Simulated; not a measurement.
# NaVGe2O6: paramagnetic NMR shifts

Wanted: contact shifts and dipolar anisotropies of 23Na, 17O and 73Ge in paramagnetic NaVGe2O6 at 340 K.

Calculated with an electronic-structure code; DFT, PBEsol+U, plane-wave PAW, default files (PAW set soft_2), collinear spin, scalar-relativistic.

## 1. The starting structure

The structure is monoclinic, space group C2/c (No. 15). The conventional cell has a = 9.960 Å, b = 8.853 Å, c = 5.486 Å, α = 90.00°, β = 106.40°, γ = 90.00°. Nearest to Ge lie 4 O at 1.73 to 1.78 Å. Nearest to V lie 6 O at 1.95 to 2.08 Å. Nearest to Na lie 8 O at 2.39 to 2.68 Å. O has 2 Ge at 1.77 to 1.78 Å and 2 Na at 2.50 to 2.68 Å nearest. O has 1 Ge at 1.75 Å and 2 V at 2.07 to 2.08 Å and 1 Na at 2.39 Å nearest. Nearest to O lie 1 Ge at 1.73 Å and 1 V at 1.95 Å and 1 Na at 2.47 Å. Farther neighbours and most contacts between anions are not listed.

The cell is an entry of the Crystallography Open Database; it need not be the form that is stable at ambient conditions. The atoms were relaxed beforehand at this level of theory at fixed cell, with all moments parallel.

## 2. All moments parallel

With all V moments parallel, the spin density at each nucleus is that of the fully magnetised paramagnet. A Hubbard U holds the open shell closer to the ion than the plain functional does, which changes how much spin reaches the ligands.

input.yaml

```yaml
crystal:
  lattice:
    - [4.98, -4.4265, 0.0]
    - [4.98, 4.4265, 0.0]
    - [-1.5492007895, 0.0, 5.2627153556]
  atoms:
    - { symbol: Ge, position: [0.3083564642, 0.1159804112, 0.2692392575] }
    - { symbol: Ge, position: [0.8840195888, 0.6916435358, 0.2307607425] }
    - { symbol: Ge, position: [0.6916435358, 0.8840195888, 0.7307607425] }
    - { symbol: Ge, position: [0.1159804112, 0.3083564642, 0.7692392575] }
    - { symbol: V, position: [0.4073069383, 0.5926930617, 0.25], spin: 2.0 }
    - { symbol: V, position: [0.5926930617, 0.4073069383, 0.75], spin: 2.0 }
    - { symbol: Na, position: [0.8065603844, 0.1934396156, 0.25] }
    - { symbol: Na, position: [0.1934396156, 0.8065603844, 0.75] }
    - { symbol: O, position: [0.1575038783, 0.1176567064, 0.4994722655] }
    - { symbol: O, position: [0.8823432936, 0.8424961217, 0.0005277345] }
    - { symbol: O, position: [0.8424961217, 0.8823432936, 0.5005277345] }
    - { symbol: O, position: [0.1176567064, 0.1575038783, 0.9994722655] }
    - { symbol: O, position: [0.4797356621, 0.3108108073, 0.3655186657] }
    - { symbol: O, position: [0.6891891927, 0.5202643379, 0.1344813343] }
    - { symbol: O, position: [0.5202643379, 0.6891891927, 0.6344813343] }
    - { symbol: O, position: [0.3108108073, 0.4797356621, 0.8655186657] }
    - { symbol: O, position: [0.4107445886, 0.8663235149, 0.1785960765] }
    - { symbol: O, position: [0.1336764851, 0.5892554114, 0.3214039235] }
    - { symbol: O, position: [0.5892554114, 0.1336764851, 0.8214039235] }
    - { symbol: O, position: [0.8663235149, 0.4107445886, 0.6785960765] }
magnetization:
  spin_polarized: true
kpoints:
  mp_grid: { grid: [4, 4, 4] }
scf:
  lower_state_search: "off"
  occupations: { method: fermi_dirac, width: 0.02 }
hamiltonian:
  xc: pbesol
  hubbard: [{ species: V, l: d, u_eff: 3.25 }]
output:
  efg:
    contact_densities: true
    quadrupole_moments_barn: { Ge: -0.196, V: -0.052, Na: 0.104, O: -0.02558 }
  forces: false
  write_density: true
  write_potential: true
  elf: true
  volumetric_format: npy
```

Run with:

```bash
$ dft run input.yaml --threads 8 --pin off --max-ram 16384MiB --backend cpu --events-out ev --progress --plain --runs-dir out
```

Numbers of over 12 decimals in the logs are rounded to 6 here.

Log:

```text
[a pick of lines, long numbers rounded; other set-up, energy and force rows are left out]
Functional definition: PBEsol
Crystal: 20 atoms, lattice volume = 232.022 Å³
Basis set: ecut = 420 eV, 4543 PW (Γ)
Symmetry: 4 space group operations
Magnetic group: BNS 15.85 (UNI 92), of the structure as read, at distance tolerance 6.1e-5 Å
k-points: 24 of 64
Functional: x = pbesol(κ = 0.804, μ = 0.123457), c = pbesol(β = 0.046)
SCF iter   1: F=—  HF=-32472.972367 eV  |F-HF|=—  |Δ(HF+E_count)|=         —  Δρ=6.07e-2 (↑6.07e-2 ↓4.50e-2)  dr2=2.61e1  dr2_m=7.25e-1  M=4.000 μB ∫|m|=5.501 μB  β_m=1.00  ethr=3.10e-3  ⟨swp⟩=6.0  Hψ=17037  notcnv=0  defer=191
preconditioner: auto → Kerker (q_TF=auto, 2.596 Å⁻¹)  [metal: Δε(μ)=0.024 eV  Ē_g=18.873 eV  σ=0.020 eV  W_gap=0.29  n_scr=64 (ndim 8)  ℏωp=30.1 eV  f_vac=0.000  D(μ)=5.25/eV (n_scr^D=30)]
SCF iter   2: F=—  HF=-32470.850186 eV  |F-HF|=—  |Δ(HF+E_count)|=    2.12e0  Δρ=3.42e-2 (↑3.42e-2 ↓3.09e-2)  dr2=9.72e0  dr2_m=1.03e-1  M=4.000 μB ∫|m|=5.100 μB  β_m=0.30  ethr=3.10e-3  ⟨swp⟩=2.5  Hψ=10400  notcnv=0  defer=734
preconditioner: auto → Resta (q_TF=auto, 2.596 Å⁻¹)  ε∞=3.5  [insulator: Δε(μ)=0.294 eV  Ē_g=19.070 eV  σ=0.020 eV  W_gap=1.00  n_scr=64 (ndim 8)  ℏωp=30.1 eV  f_vac=0.001  D(μ)=0.01/eV (n_scr^D=0)  ε∞_Penn≈3.5]
SCF iter   3: F=—  HF=-32469.461246 eV  |F-HF|=—  |Δ(HF+E_count)|=    1.39e0  Δρ=1.84e-2 (↑1.84e-2 ↓1.58e-2)  dr2=2.62e0  dr2_m=1.04e-1  M=4.000 μB ∫|m|=4.858 μB  β_m=0.30  ethr=3.10e-3  ⟨swp⟩=2.7  Hψ=8983  notcnv=0  defer=718
SCF iter   4: F=—  HF=-32469.285366 eV  |F-HF|=—  |Δ(HF+E_count)|=   1.76e-1  Δρ=1.15e-2 (↑1.15e-2 ↓8.56e-3)  dr2=4.13e-1  dr2_m=9.63e-2  M=4.000 μB ∫|m|=4.665 μB  β_m=0.30  ethr=1.52e-3  ⟨swp⟩=2.7  Hψ=9335  notcnv=0  defer=673
SCF iter   5: F=—  HF=-32469.498225 eV  |F-HF|=—  |Δ(HF+E_count)|=   2.13e-1  Δρ=7.14e-3 (↑7.14e-3 ↓4.81e-3)  dr2=8.16e-2  dr2_m=5.74e-2  M=4.000 μB ∫|m|=4.564 μB  β_m=0.30  ethr=2.40e-4  ⟨swp⟩=2.5  Hψ=9227  notcnv=0  defer=677
SCF iter   6: F=—  HF=-32469.654356 eV  |F-HF|=—  |Δ(HF+E_count)|=   1.56e-1  Δρ=4.95e-3 (↑4.95e-3 ↓3.98e-3)  dr2=3.04e-2  dr2_m=3.49e-2  M=4.000 μB ∫|m|=4.507 μB  β_m=0.30  ethr=4.74e-5  ⟨swp⟩=2.5  Hψ=5746  notcnv=0  defer=677
SCF iter   7: F=—  HF=-32469.737267 eV  |F-HF|=—  |Δ(HF+E_count)|=   8.29e-2  Δρ=3.45e-3 (↑2.88e-3 ↓3.45e-3)  dr2=3.55e-3  dr2_m=2.03e-2  M=4.000 μB ∫|m|=4.470 μB  β_m=0.30  ethr=1.77e-5  ⟨swp⟩=2.7  Hψ=7388  notcnv=0  defer=712
SCF iter   8: F=—  HF=-32469.781854 eV  |F-HF|=—  |Δ(HF+E_count)|=   4.46e-2  Δρ=2.63e-3 (↑2.63e-3 ↓2.53e-3)  dr2=7.12e-4  dr2_m=1.40e-2  M=4.000 μB ∫|m|=4.429 μB  β_m=0.30  ethr=2.06e-6  ⟨swp⟩=2.4  Hψ=9010  notcnv=0  defer=712
SCF iter   9: F=—  HF=-32469.806677 eV  |F-HF|=—  |Δ(HF+E_count)|=   2.48e-2  Δρ=2.22e-3 (↑2.22e-3 ↓1.96e-3)  dr2=8.67e-4  dr2_m=9.13e-3  M=4.000 μB ∫|m|=4.399 μB  β_m=0.65  ethr=4.14e-7  ⟨swp⟩=2.1  Hψ=8835  notcnv=0  defer=712
SCF iter  10: F=—  HF=-32469.837773 eV  |F-HF|=—  |Δ(HF+E_count)|=   3.11e-2  Δρ=5.57e-4 (↑3.40e-4 ↓5.57e-4)  dr2=7.24e-4  dr2_m=2.12e-4  M=4.000 μB ∫|m|=4.301 μB  β_m=0.69  ethr=4.14e-7  ⟨swp⟩=3.1  Hψ=10303  notcnv=0  defer=714
[...]
SCF iter  13: F=—  HF=-32469.837883 eV  |F-HF|=—  |Δ(HF+E_count)|=   1.34e-4  Δρ=5.86e-5 (↑5.86e-5 ↓2.90e-5)  dr2=9.29e-6  dr2_m=1.56e-6  M=4.000 μB ∫|m|=4.283 μB  β_m=0.81  ethr=2.28e-8  ⟨swp⟩=2.0  Hψ=7974  notcnv=0  defer=713
SCF iter  14: F=—  HF=-32469.837888 eV  |F-HF|=—  |Δ(HF+E_count)|=   4.63e-6  Δρ=3.62e-5 (↑3.62e-5 ↓1.24e-5)  dr2=1.42e-6  dr2_m=7.96e-7  M=4.000 μB ∫|m|=4.283 μB  β_m=0.90  ethr=5.40e-9  ⟨swp⟩=2.0  Hψ=7733  notcnv=0  defer=713
SCF iter  15: F=—  HF=-32469.837896 eV  |F-HF|=—  |Δ(HF+E_count)|=   8.63e-6  Δρ=3.20e-5 (↑3.20e-5 ↓9.57e-6)  dr2=1.31e-6  dr2_m=5.09e-7  M=4.000 μB ∫|m|=4.283 μB  β_m=0.95  ethr=8.24e-10  ⟨swp⟩=2.0  Hψ=8599  notcnv=0  defer=713
SCF iter  16: F=—  HF=-32469.837905 eV  |F-HF|=—  |Δ(HF+E_count)|=   8.39e-6  Δρ=2.66e-5 (↑2.66e-5 ↓6.22e-6)  dr2=6.31e-7  dr2_m=3.79e-7  M=4.000 μB ∫|m|=4.283 μB  β_m=0.59  ethr=7.64e-10  ⟨swp⟩=2.0  Hψ=8598  notcnv=0  defer=713
SCF iter  17: F=—  HF=-32469.837918 eV  |F-HF|=—  |Δ(HF+E_count)|=   1.36e-5  Δρ=2.06e-5 (↑2.06e-5 ↓3.21e-6)  dr2=3.07e-7  dr2_m=2.29e-7  M=4.000 μB ∫|m|=4.283 μB  β_m=0.27  ethr=3.67e-10  ⟨swp⟩=2.9  Hψ=9027  notcnv=0  defer=713
SCF iter  18: F=—  HF=-32469.837927 eV  |F-HF|=—  |Δ(HF+E_count)|=   8.85e-6  Δρ=1.58e-5 (↑1.58e-5 ↓2.46e-6)  dr2=1.83e-7  dr2_m=1.35e-7  M=4.000 μB ∫|m|=4.283 μB  β_m=0.60  ethr=1.79e-10  ⟨swp⟩=3.0  Hψ=9474  notcnv=0  defer=713
SCF iter  19: F=-32469.837939 eV  HF=-32469.837939 eV  |F-HF|=4.12e-8  |Δ(HF+E_count)|=   1.18e-5  Δρ=6.23e-6 (↑6.23e-6 ↓3.27e-6)  dr2=5.75e-8  dr2_m=2.80e-8  M=4.000 μB ∫|m|=4.283 μB  β_m=0.83  ethr=5.81e-11  ⟨swp⟩=8.3  Hψ=27043  notcnv=0
iter 20 met the thresholds in force, and the SCF goes on: an eigenvalue changes by 0.59 meV, over its tolerance of 0.50 meV (output.eigenvalues, Limitations)
SCF iter  20: F=-32469.837939 eV  HF=-32469.837939 eV  |F-HF|=2.96e-8  |Δ(HF+E_count)|=   3.58e-7  Δρ=3.54e-6 (↑3.54e-6 ↓2.40e-6)  dr2=4.81e-8  dr2_m=5.95e-9  M=4.000 μB ∫|m|=4.283 μB  β_m=0.86  ethr=3.34e-11  ⟨swp⟩=1.5  Hψ=15595  notcnv=0
[...]
electrostatic potential = -4320.257266 V   contact ρ = 209808.454681 e/Å³   contact ρ_s (e/Å³): all electrons +0.681630, valence +0.664698
  atom   3  Ge V_zz =    -6.364834   η = 0.3780   by run symmetry: allowed   C_q = +30.1646 MHz
            electrostatic potential = -4320.257266 V   contact ρ = 209808.454681 e/Å³   contact ρ_s (e/Å³): all electrons +0.681630, valence +0.664698
  atom   4  Ge V_zz =    -6.364834   η = 0.3780   by run symmetry: allowed   C_q = +30.1646 MHz
            electrostatic potential = -4320.257266 V   contact ρ = 209808.454681 e/Å³   contact ρ_s (e/Å³): all electrons +0.681630, valence +0.664698
  atom   5  V  V_zz =    -8.625403   η = 0.2055   by run symmetry: allowed   C_q = +10.8452 MHz
            electrostatic potential = -2688.730802 V   contact ρ = 65837.122206 e/Å³   contact ρ_s (e/Å³): all electrons -1.538377, valence +1.741380
  atom   6  V  V_zz =    -8.625403   η = 0.2055   by run symmetry: allowed   C_q = +10.8452 MHz
            electrostatic potential = -2688.730802 V   contact ρ = 65837.122206 e/Å³   contact ρ_s (e/Å³): all electrons -1.538377, valence +1.741380
  atom   7  Na V_zz =    +0.904794   η = 0.4987   by run symmetry: allowed   C_q = +2.2753 MHz
            electrostatic potential = -981.225689 V   contact ρ = 5875.974076 e/Å³   contact ρ_s (e/Å³): all electrons +0.038320, valence +0.037330
  atom   8  Na V_zz =    +0.904794   η = 0.4987   by run symmetry: allowed   C_q = +2.2753 MHz
            electrostatic potential = -981.225689 V   contact ρ = 5875.974076 e/Å³   contact ρ_s (e/Å³): all electrons +0.038320, valence +0.037330
  atom   9  O  V_zz =   +11.207479   η = 0.5473   by run symmetry: allowed   C_q = -6.9321 MHz
            electrostatic potential = -622.020709 V   contact ρ = 2143.141067 e/Å³   contact ρ_s (e/Å³): all electrons +0.025713, valence +0.025372
  atom  10  O  V_zz =   +11.207479   η = 0.5473   by run symmetry: allowed   C_q = -6.9321 MHz
            electrostatic potential = -622.020709 V   contact ρ = 2143.141067 e/Å³   contact ρ_s (e/Å³): all electrons +0.025713, valence +0.025372
  atom  11  O  V_zz =   +11.207479   η = 0.5473   by run symmetry: allowed   C_q = -6.9321 MHz
            electrostatic potential = -622.020709 V   contact ρ = 2143.141067 e/Å³   contact ρ_s (e/Å³): all electrons +0.025713, valence +0.025372
  atom  12  O  V_zz =   +11.207479   η = 0.5473   by run symmetry: allowed   C_q = -6.9321 MHz
            electrostatic potential = -622.020709 V   contact ρ = 2143.141067 e/Å³   contact ρ_s (e/Å³): all electrons +0.025713, valence +0.025372
  atom  13  O  V_zz =    +9.214355   η = 0.5821   by run symmetry: allowed   C_q = -5.6993 MHz
            electrostatic potential = -622.251574 V   contact ρ = 2142.955157 e/Å³   contact ρ_s (e/Å³): all electrons -0.131926, valence -0.139888
  atom  14  O  V_zz =    +9.214355   η = 0.5821   by run symmetry: allowed   C_q = -5.6993 MHz
            electrostatic potential = -622.251574 V   contact ρ = 2142.955157 e/Å³   contact ρ_s (e/Å³): all electrons -0.131926, valence -0.139888
  atom  15  O  V_zz =    +9.214355   η = 0.5821   by run symmetry: allowed   C_q = -5.6993 MHz
            electrostatic potential = -622.251574 V   contact ρ = 2142.955157 e/Å³   contact ρ_s (e/Å³): all electrons -0.131926, valence -0.139888
  atom  16  O  V_zz =    +9.214355   η = 0.5821   by run symmetry: allowed   C_q = -5.6993 MHz
            electrostatic potential = -622.251574 V   contact ρ = 2142.955157 e/Å³   contact ρ_s (e/Å³): all electrons -0.131926, valence -0.139888
  atom  17  O  V_zz =   +10.129700   η = 0.1736   by run symmetry: allowed   C_q = -6.2654 MHz
            electrostatic potential = -622.694029 V   contact ρ = 2143.331276 e/Å³   contact ρ_s (e/Å³): all electrons -0.076251, valence -0.090453
  atom  18  O  V_zz =   +10.129700   η = 0.1736   by run symmetry: allowed   C_q = -6.2654 MHz
            electrostatic potential = -622.694029 V   contact ρ = 2143.331276 e/Å³   contact ρ_s (e/Å³): all electrons -0.076251, valence -0.090453
  atom  19  O  V_zz =   +10.129700   η = 0.1736   by run symmetry: allowed   C_q = -6.2654 MHz
            electrostatic potential = -622.694029 V   contact ρ = 2143.331276 e/Å³   contact ρ_s (e/Å³): all electrons -0.076251, valence -0.090453
  atom  20  O  V_zz =   +10.129700   η = 0.1736   by run symmetry: allowed   C_q = -6.2654 MHz
            electrostatic potential = -622.694029 V   contact ρ = 2143.331276 e/Å³   contact ρ_s (e/Å³): all electrons -0.076251, valence -0.090453
--- Band table (eV; the first three rows and the last of 48) ---
  k-point 0 ↑: bands = ["-56.8406", "-56.8331", "-41.7517", "-41.7516", "-30.9536", "-30.9471", "-30.8759", "-30.8571", "-30.5559", "-30.4857", "-17.1274", "-17.1212", "-17.0309", "-17.0277", "-16.9511", "-16.9461", "-16.9449", "-16.9415", "-16.9176", "-16.9153", "-16.8834", "-16.8793", "-16.7397", "-16.7373", "-16.7302", "-16.7296", "-16.7176", "-16.7169", "-16.6972", "-16.6969", "-13.8944", "-13.8863", "-13.8687",  [...]
  k-point 1 ↑: bands = ["-56.8395", "-56.8342", "-41.7517", "-41.7517", "-30.9525", "-30.9479", "-30.8740", "-30.8608", "-30.5448", "-30.4953", "-17.1131", "-17.1080", "-17.0441", "-17.0416", "-16.9489", "-16.9462", "-16.9441", "-16.9417", "-16.9150", "-16.9120", "-16.8900", "-16.8876", "-16.7404", "-16.7381", "-16.7334", "-16.7325", "-16.7130", "-16.7119", "-16.6987", "-16.6983", "-13.8920", "-13.8863", "-13.8713",  [...]
  k-point 2 ↑: bands = ["-56.8369", "-56.8369", "-41.7517", "-41.7517", "-30.9501", "-30.9501", "-30.8682", "-30.8682", "-30.5193", "-30.5193", "-17.0781", "-17.0781", "-17.0754", "-17.0754", "-16.9463", "-16.9463", "-16.9427", "-16.9427", "-16.9045", "-16.9045", "-16.9022", "-16.9022", "-16.7387", "-16.7387", "-16.7368", "-16.7368", "-16.7044", "-16.7044", "-16.7036", "-16.7036", "-13.8880", "-13.8880", "-13.8746",  [...]
  k-point 23 ↓: bands = ["-54.9486", "-54.9486", "-41.7509", "-41.7509", "-29.4091", "-29.4091", "-29.1765", "-29.1765", "-28.1725", "-28.1725", "-17.0758", "-17.0758", "-17.0720", "-17.0720", "-16.9448", "-16.9448", "-16.9420", "-16.9420", "-16.9006", "-16.9006", "-16.9000", "-16.9000", "-16.7358", "-16.7358", "-16.7347", "-16.7347", "-16.7020", "-16.7020", "-16.7016", "-16.7016", "-13.8903", "-13.8903", "-13.8767", [...]
Occupation matrices written to <dir>
[key lines of the parts left out:]
SCF converged after 21 iterations
Magnetization: 4.0000 μB (88.0000 up, 84.0000 down)
Free energy (F): -32469.837939 eV
Fermi energy:    8.687888 eV
```

It took 26 s on 8 threads of AMD EPYC 7B13 (Zen 3), shared host; peak memory 2.2 GiB; 2.9 min of CPU time.

The cell holds 4.00 μB on 2 V, so S = 1.00. The contact field is B = (2μ₀/3) μB ρ_s, 7.769 T for 1 e/Å³, and A_iso = γB/(2πS) sums over all ions. The valence part leaves out the polarisation of the shells that the files keep in the core (H has none; for Li and Na most or all inner electrons count as valence):

| site | atom | atoms in cell | links to V | field (T) | valence part (T) | A_iso (MHz) |
| --- | --- | --- | --- | --- | --- | --- |
| Na | 7 | 2 | 3 V through links of 96 to 104° (6) | 0.298 | 0.290 | 3.36 |
| O(1) | 9 | 4 | no V within 3.2 Å | 0.200 | 0.197 | -1.15 |
| O(2) | 13 | 4 | bonded to 2 V at 2.07 Å | -1.02 | -1.09 | 5.92 |
| O(3) | 17 | 4 | bonded to 1 V at 1.95 Å | -0.592 | -0.703 | 3.42 |
| Ge | 1 | 4 | 3 V through links of 119 to 121° (2) and 140° (1) | 5.30 | 5.16 | -7.89 |

Spin density in the ab plane of the conventional cell at fractional z = 0.250, with atoms of Ge and V and Na within 0.2 Å of it.

Ten even steps from '_' (0.0 e/Å³) to '@' (1.8 e/Å³), each cell a mean:
```
__________________________..::..________________________
__________________________##@@--________________________
__________________________##@@--________________________
__________________________..::..________________________
________________________________________________________
________________________________________________________
________________________________________________________
________________________________________________________
________________________________________________________
________________________________________________________
________________________________________________________
________________________________________________________
::..__________________________________________________..
@@--__________________________________________________##
@@--__________________________________________________##
::..__________________________________________________..
________________________________________________________
________________________________________________________
________________________________________________________
________________________________________________________
________________________________________________________
________________________________________________________
________________________________________________________
________________________________________________________
```
Columns run along a (10.0 Å), rows up along b (8.9 Å), edges of the conventional cell, whose origin can differ from the input's. Atoms in or near the plane, at fractional coordinates: Ge at (0.29, 0.60), Ge at (0.79, 0.10), Ge at (0.21, 0.10), Ge at (0.71, 0.60), V at (0.00, 0.41), V at (0.50, 0.91), Na at (0.00, 0.81), Na at (0.50, 0.31).

[end of part 1 of 2]

[Logs are printed without paths, hosts, clocks, repeated set-up lines and the standing remarks that a program may print on its own settings, such as how far it seeks lower states.]

[Hosts, paths, dates, database ids (printed as entryN), source tags and the programs' standing remarks are cut or masked in the printed files.]
